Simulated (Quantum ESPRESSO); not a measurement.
# LiH (Fm-3m): a volume series of phonon spectra, part 2 of 8

Wanted: mode Grüneisen parameters of LiH and a free-energy fit over volumes.

Measurements to reproduce:
- heat capacity C_P per formula unit 28.1 J/mol/K and bulk modulus 33.7 GPa near room temperature (given in “High-Throughput Prediction of Finite-Temperature Properties using the Quasi-Harmonic Approximation”, 2016, arXiv:1603.06924)

Quantum ESPRESSO 7.5; DFT LDA, scalar-relativistic, plane waves, GBRV ultrasoft pseudopotentials.

So far. Step 2 (A first coarse run): The start is under -4.0 GPa at this level and looks like an insulator or semiconductor on this mesh.

The database entry behind the starting cell differs from later determinations by our own check (the deuteride, about 0.2 % short), so it need not match the best structure at ambient conditions.

### 3. Relaxation

The vibrations must be taken about the equilibrium of this functional, not about the starting cell, so the structure is relaxed.

File relax.in:

```
 &control
    calculation='vc-relax',
    prefix='x',
    outdir='./tmp',
    pseudo_dir='./pseudo',
    tprnfor=.true.,
    tstress=.true.,
    forc_conv_thr=2.0d-05,
    etot_conv_thr=1.0d-07,
    nstep=40,
 /
 &system
    ibrav=0,
    nat=2,
    ntyp=2,
    ecutwfc=45.0,
    ecutrho=270.0,
    occupations='fixed',
    nbnd=4,
 /
 &electrons
    conv_thr=1.0d-11,
    mixing_beta=0.7,
    electron_maxstep=100,
 /
 &ions
 /
 &cell
    press_conv_thr=0.1,
 /
ATOMIC_SPECIES
 Li      6.9400  Li.upf
 H       1.0080  H.upf
CELL_PARAMETERS angstrom
     0.000000000    2.036750000    2.036750000
     2.036750000    0.000000000    2.036750000
     2.036750000    2.036750000    0.000000000
ATOMIC_POSITIONS crystal
 Li     0.000000000   0.000000000   0.000000000
 H      0.500000000   0.500000000   0.500000000
K_POINTS automatic
 10 10 10 0 0 0
```

Launch:

```bash
OMP_NUM_THREADS=1 mpirun -n 8 pw.x -nk 8 -in relax.in > relax.out
```

Log:

```text
[banner, memory and clock lines left out]
Program PWSCF v.7.5

     Message from routine setup:
     using ibrav=0 with symmetry is DISCOURAGED, use correct ibrav instead

     G-vector sticks info

     bravais-lattice index     =            0
     lattice parameter (alat)  =       5.4432  a.u.
     unit-cell volume          =     114.0354 (a.u.)^3
     number of atoms/cell      =            2
     number of atomic types    =            2
     number of electrons       =         4.00
     number of Kohn-Sham states=            4
     kinetic-energy cutoff     =      45.0000  Ry
     charge density cutoff     =     270.0000  Ry
     scf convergence threshold =      1.0E-11
     mixing beta               =       0.7000
     number of iterations used =            8  plain     mixing
     energy convergence thresh.=      1.0E-07
     force convergence thresh. =      2.0E-05
     press convergence thresh. =      1.0E-01
     Exchange-correlation=  SLA  PZ   NOGX NOGC
                           (   1   1   0   0   0   0   0)
     nstep                     =           40

     celldm(1)=   5.443166  celldm(2)=   0.000000  celldm(3)=   0.000000
     celldm(4)=   0.000000  celldm(5)=   0.000000  celldm(6)=   0.000000

     crystal axes: (cart. coord. in units of alat)
               a(1) = (   0.000000   0.707107   0.707107 )
               a(2) = (   0.707107   0.000000   0.707107 )
               a(3) = (   0.707107   0.707107   0.000000 )

     reciprocal axes: (cart. coord. in units 2 pi/alat)
               b(1) = ( -0.707107  0.707107  0.707107 )
               b(2) = (  0.707107 -0.707107  0.707107 )
               b(3) = (  0.707107  0.707107 -0.707107 )

     PseudoPot. # 1 for Li read from file:
     ./pseudo/Li.upf
     Pseudo is Ultrasoft, Zval =  3.0
     Using radial grid of  751 points,  5 beta functions with:
                l(1) =   0
                l(2) =   0
                l(3) =   0
                l(4) =   1
                l(5) =   1
     Q(r) pseudized with 10 coefficients,  rinner =    1.150   1.150   1.150

     PseudoPot. # 2 for H  read from file:
     ./pseudo/H.upf
     Pseudo is Ultrasoft, Zval =  1.0
     Using radial grid of  615 points,  2 beta functions with:
                l(1) =   0
                l(2) =   0
     Q(r) pseudized with  8 coefficients,  rinner =    0.700

     atomic species   valence    mass     pseudopotential
     Li                3.00     6.94000     Li( 1.00)
     H                 1.00     1.00800     H ( 1.00)

     48 Sym. Ops., with inversion, found

   Cartesian axes

     site n.     atom                  positions (alat units)
         1        Li     tau(   1) = (   0.0000000   0.0000000   0.0000000  )
         2        H      tau(   2) = (   0.7071068   0.7071068   0.7071068  )

     number of k points=    47
                       cart. coord. in units 2pi/alat
        k(    1) = (   0.0000000   0.0000000   0.0000000), wk =   0.0020000
        k(    2) = (   0.0707107   0.0707107  -0.0707107), wk =   0.0160000
        k(    3) = (   0.1414214   0.1414214  -0.1414214), wk =   0.0160000
        k(    4) = (   0.2121320   0.2121320  -0.2121320), wk =   0.0160000
        k(    5) = (   0.2828427   0.2828427  -0.2828427), wk =   0.0160000
        k(    6) = (  -0.3535534  -0.3535534   0.3535534), wk =   0.0080000
        k(    7) = (   0.1414214  -0.0000000   0.0000000), wk =   0.0120000
        k(    8) = (   0.2121320   0.0707107  -0.0707107), wk =   0.0480000
        k(    9) = (   0.2828427   0.1414214  -0.1414214), wk =   0.0480000
        k(   10) = (   0.3535534   0.2121320  -0.2121320), wk =   0.0480000
        k(   11) = (  -0.2828427  -0.4242641   0.4242641), wk =   0.0480000
        k(   12) = (  -0.2121320  -0.3535534   0.3535534), wk =   0.0480000
        k(   13) = (  -0.1414214  -0.2828427   0.2828427), wk =   0.0480000
        k(   14) = (  -0.0707107  -0.2121320   0.2121320), wk =   0.0480000
        k(   15) = (   0.0000000  -0.1414214   0.1414214), wk =   0.0240000
        k(   16) = (   0.2828427  -0.0000000   0.0000000), wk =   0.0120000
[...]
Dense  grid:     8609 G-vectors     FFT dimensions: (  30,  30,  30)

     Smooth grid:     4645 G-vectors     FFT dimensions: (  24,  24,  24)

     Initial potential from superposition of free atoms

     starting charge       3.5492, renormalised to       4.0000
     Starting wfcs are    6 randomized atomic wfcs

     per-process dynamical memory:    11.7 Mb

     Self-consistent Calculation

     iteration #  1     ecut=    45.00 Ry     beta= 0.70
     Davidson diagonalization with overlap
     ethr =  1.00E-02,  avg # of iterations =  2.8

     total energy              =     -15.49377112 Ry
     estimated scf accuracy    <       0.14941553 Ry

     iteration #  2     ecut=    45.00 Ry     beta= 0.70
     Davidson diagonalization with overlap
     ethr =  3.74E-03,  avg # of iterations =  1.1

     total energy              =     -15.50948591 Ry
     estimated scf accuracy    <       0.00384494 Ry

     iteration #  3     ecut=    45.00 Ry     beta= 0.70
     Davidson diagonalization with overlap
     ethr =  9.61E-05,  avg # of iterations =  2.4

     total energy              =     -15.51153798 Ry
     estimated scf accuracy    <       0.00008599 Ry

     iteration #  4     ecut=    45.00 Ry     beta= 0.70
     Davidson diagonalization with overlap
     ethr =  2.15E-06,  avg # of iterations =  4.0

     total energy              =     -15.51157023 Ry
     estimated scf accuracy    <       0.00000153 Ry

     iteration #  5     ecut=    45.00 Ry     beta= 0.70
     Davidson diagonalization with overlap
     ethr =  3.84E-08,  avg # of iterations =  2.7

     total energy              =     -15.51157123 Ry
     estimated scf accuracy    <       0.00000005 Ry

     iteration #  6     ecut=    45.00 Ry     beta= 0.70
     Davidson diagonalization with overlap
     ethr =  1.15E-09,  avg # of iterations =  2.2

     total energy              =     -15.51157125 Ry
     estimated scf accuracy    <          1.4E-09 Ry

     iteration #  7     ecut=    45.00 Ry     beta= 0.70
     Davidson diagonalization with overlap
     ethr =  3.47E-11,  avg # of iterations =  2.5

     total energy              =     -15.51157125 Ry
     estimated scf accuracy    <          6.1E-10 Ry

     iteration #  8     ecut=    45.00 Ry     beta= 0.70
     Davidson diagonalization with overlap
     ethr =  1.53E-11,  avg # of iterations =  1.1

     End of self-consistent calculation

          k = 0.0000 0.0000 0.0000 (   561 PWs)   bands (ev):

   -43.0988  -5.0099  15.8821  17.2992

[...]
PseudoPot. # 1 for Li read from file:
     ./pseudo/Li.upf
     Pseudo is Ultrasoft, Zval =  3.0
     Using radial grid of  751 points,  5 beta functions with:
                l(1) =   0
                l(2) =   0
                l(3) =   0
                l(4) =   1
                l(5) =   1
     Q(r) pseudized with 10 coefficients,  rinner =    1.150   1.150   1.150

     PseudoPot. # 2 for H  read from file:
     ./pseudo/H.upf
     Pseudo is Ultrasoft, Zval =  1.0
     Using radial grid of  615 points,  2 beta functions with:
                l(1) =   0
                l(2) =   0
     Q(r) pseudized with  8 coefficients,  rinner =    0.700

     atomic species   valence    mass     pseudopotential
     Li                3.00     6.94000     Li( 1.00)
     H                 1.00     1.00800     H ( 1.00)

     48 Sym. Ops., with inversion, found

   Cartesian axes

     site n.     atom                  positions (alat units)
         1        Li     tau(   1) = (   0.0000000   0.0000000  -0.0000000  )
         2        H      tau(   2) = (   0.6787600   0.6787600   0.6787600  )

     number of k points=    47
                       cart. coord. in units 2pi/alat
[...]
k(   40) = (   0.0000000  -0.2946549   0.4419824), wk =   0.0480000
        k(   41) = (  -0.1473275  -0.5893099   0.7366373), wk =   0.0480000
        k(   42) = (  -0.0736637  -0.5156461   0.6629736), wk =   0.0960000
        k(   43) = (   0.0000000  -0.4419824   0.5893099), wk =   0.0480000
        k(   44) = (  -0.7366373   0.1473275   0.0000000), wk =   0.0240000
        k(   45) = (  -0.1473275  -0.4419824   0.7366373), wk =   0.0480000
        k(   46) = (  -0.0736637  -0.3683187   0.6629736), wk =   0.0480000
        k(   47) = (  -0.7366373   0.2946549   0.0000000), wk =   0.0240000

     Dense  grid:     7631 G-vectors     FFT dimensions: (  27,  27,  27)

     Smooth grid:     4111 G-vectors     FFT dimensions: (  24,  24,  24)

     Initial potential from superposition of free atoms

     starting charge       3.5492, renormalised to       4.0000
     Starting wfcs are    6 randomized atomic wfcs

     per-process dynamical memory:    11.5 Mb

     Self-consistent Calculation

[...]
total energy              =     -15.51113844 Ry
[...]
iteration #  3     ecut=    45.00 Ry     beta= 0.70
     Davidson diagonalization with overlap
     ethr =  8.96E-05,  avg # of iterations =  2.1

     total energy              =     -15.51351520 Ry
     estimated scf accuracy    <       0.00010927 Ry

     iteration #  4     ecut=    45.00 Ry     beta= 0.70
     Davidson diagonalization with overlap
     ethr =  2.73E-06,  avg # of iterations =  3.1

     total energy              =     -15.51354732 Ry
     estimated scf accuracy    <       0.00000245 Ry

     iteration #  5     ecut=    45.00 Ry     beta= 0.70
     Davidson diagonalization with overlap
     ethr =  6.13E-08,  avg # of iterations =  2.6

     total energy              =     -15.51354853 Ry
     estimated scf accuracy    <       0.00000006 Ry

     iteration #  6     ecut=    45.00 Ry     beta= 0.70
     Davidson diagonalization with overlap
     ethr =  1.41E-09,  avg # of iterations =  2.5

     total energy              =     -15.51354855 Ry
     estimated scf accuracy    <          7.3E-09 Ry

     iteration #  7     ecut=    45.00 Ry     beta= 0.70
     Davidson diagonalization with overlap
     ethr =  1.84E-10,  avg # of iterations =  1.3

     total energy              =     -15.51354855 Ry
     estimated scf accuracy    <          3.4E-11 Ry

     iteration #  8     ecut=    45.00 Ry     beta= 0.70
     Davidson diagonalization with overlap
     ethr =  8.62E-13,  avg # of iterations =  3.7

     total energy              =     -15.51354855 Ry
     estimated scf accuracy    <          1.3E-12 Ry

     iteration #  9     ecut=    45.00 Ry     beta= 0.70
     Davidson diagonalization with overlap
     ethr =  1.00E-13,  avg # of iterations =  1.1

     total energy              =     -15.51354855 Ry
     estimated scf accuracy    <          5.5E-13 Ry

     iteration # 10     ecut=    45.00 Ry     beta= 0.70
     Davidson diagonalization with overlap
     ethr =  1.00E-13,  avg # of iterations =  1.0

     End of self-consistent calculation

          k = 0.0000 0.0000 0.0000 (   531 PWs)   bands (ev):

[...]
k = 0.3683 0.2210-0.2210 (   513 PWs)   bands (ev):

[...]
k = 0.0000-0.1473 0.1473 (   519 PWs)   bands (ev):

[...]
k = 0.2947 0.0000-0.0000 (   524 PWs)   bands (ev):

[...]
k = 0.3683 0.0737-0.0737 (   512 PWs)   bands (ev):

[...]
k = 0.4420 0.1473-0.1473 (   509 PWs)   bands (ev):

[...]
k = 0.0000-0.2947 0.2947 (   515 PWs)   bands (ev):

[...]
k = 0.4420-0.0000 0.0000 (   508 PWs)   bands (ev):

[...]
k = 0.5156 0.0737-0.0737 (   513 PWs)   bands (ev):

[...]
k = 0.5893 0.0000-0.0000 (   496 PWs)   bands (ev):

[...]
k = 0.0000-0.5893 0.5893 (   510 PWs)   bands (ev):

[...]
k =-0.7366 0.0000 0.0000 (   524 PWs)   bands (ev):

[...]
k = 0.2947 0.1473 0.0000 (   522 PWs)   bands (ev):

[...]
k = 0.3683 0.2210-0.0737 (   518 PWs)   bands (ev):

[...]
k =-0.2210-0.3683 0.5156 (   516 PWs)   bands (ev):

[...]
k = 0.4420 0.1473-0.0000 (   517 PWs)   bands (ev):

[...]
k =-0.2210-0.5156 0.6630 (   516 PWs)   bands (ev):

[...]
k =-0.1473-0.4420 0.5893 (   510 PWs)   bands (ev):

[...]
k =-0.0737-0.3683 0.5156 (   512 PWs)   bands (ev):

[...]
k = 0.0000-0.2947 0.4420 (   518 PWs)   bands (ev):

   -42.2883  -1.8211   8.5438   9.0395

          k =-0.1473-0.5893 0.7366 (   505 PWs)   bands (ev):

   -42.2764  -0.5687   6.0528   9.9702

          k =-0.0737-0.5156 0.6630 (   508 PWs)   bands (ev):

   -42.2706   0.3215   5.0254   8.4113

          k = 0.0000-0.4420 0.5893 (   515 PWs)   bands (ev):

   -42.2712   0.1508   5.4881   7.6782

          k =-0.7366 0.1473 0.0000 (   500 PWs)   bands (ev):

   -42.2688   0.9148   3.9479   9.5878

          k =-0.1473-0.4420 0.7366 (   507 PWs)   bands (ev):

   -42.2739  -0.2976   6.5817   7.3940

          k =-0.0737-0.3683 0.6630 (   512 PWs)   bands (ev):

   -42.2705   0.2777   5.9552   6.7720

          k =-0.7366 0.2947 0.0000 (   512 PWs)   bands (ev):

   -42.2685   0.7491   5.1026   7.0094

     highest occupied, lowest unoccupied level (ev):     1.0229    3.5619

!    total energy              =     -15.51354855 Ry
     estimated scf accuracy    <          3.2E-15 Ry

     The total energy is the sum of the following terms:
     one-electron contribution =      -7.66950715 Ry
     hartree contribution      =       3.19947884 Ry
     xc contribution           =      -3.95385348 Ry
     ewald contribution        =      -7.08966677 Ry

     convergence has been achieved in  10 iterations

     Forces acting on atoms (cartesian axes, Ry/au):

     atom    1 type  1   force =     0.00000000   -0.00000000    0.00000000
     atom    2 type  2   force =    -0.00000000    0.00000000   -0.00000000

     Total force =     0.000000     Total SCF correction =     0.000000

     Computing stress (Cartesian axis) and pressure

          total   stress  (Ry/bohr**3)                   (kbar)     P=       -0.03
  -0.00000023   0.00000000   0.00000000           -0.03        0.00        0.00
   0.00000000  -0.00000023   0.00000000            0.00       -0.03        0.00
   0.00000000   0.00000000  -0.00000023            0.00        0.00       -0.03

     XML data file, charge density, pseudopotentials, collected wavefunctions
```

Wall time 2.8 s (8 MPI ranks of Arm Neoverse V1, shared host).

Step by step:

```tsv
step	energy less that of the first step (eV)	largest force (eV/Å)	volume (Å³)
1	0.0000	0.0000	16.90
2	-0.0082	0.0000	16.55
3	-0.0179	0.0000	16.04
4	-0.0260	0.0000	15.29
5	-0.0270	0.0000	14.92
6	-0.0270	0.0000	14.95
7	-0.0270	0.0000	14.95
8	-0.0269	0.0000	14.95
```

```tsv
conventional cell, symmetrised	before	after	change
a (Å)	4.074	3.910	-4.0 %
b (Å)	4.074	3.910	-4.0 %
c (Å)	4.074	3.910	-4.0 %
volume (Å³/atom)	8.45	7.47	-11.6 %
```

Final coordinates:

```
Li H
1.0
     0.00000    1.95510    1.95510
     1.95510    0.00000    1.95510
     1.95510    1.95510    0.00000
Li H
1 1
Direct
  0.00000 0.00000 0.00000
  0.50000 0.50000 0.50000
```

This step gave:

| Item | Value |
| --- | --- |
| volume per atom | 7.473 Å³ |
| pressure | -0.003000 GPa |
| gap on the k-mesh | 2.539 eV |

After the last step pw.x solved the final cell once more on a basis chosen for it, which moves the energy without moving the atoms.

[end of part 2 of 8]

[Logs are printed without paths, hosts, clocks, repeated set-up lines and the standing remarks that a program may print on its own settings, such as how far it seeks lower states.]

[Hosts, paths, dates, database ids (printed as entryN), source tags and the programs' standing remarks are cut or masked in the printed files.]

[A step with changed settings may run another functional than the one named; its input shows which.]

[Pressures of single members of a volume series are the stress at the run's cutoff; with an incomplete basis they can lie off −dE/dV of the same runs, and they are not shown converged.]
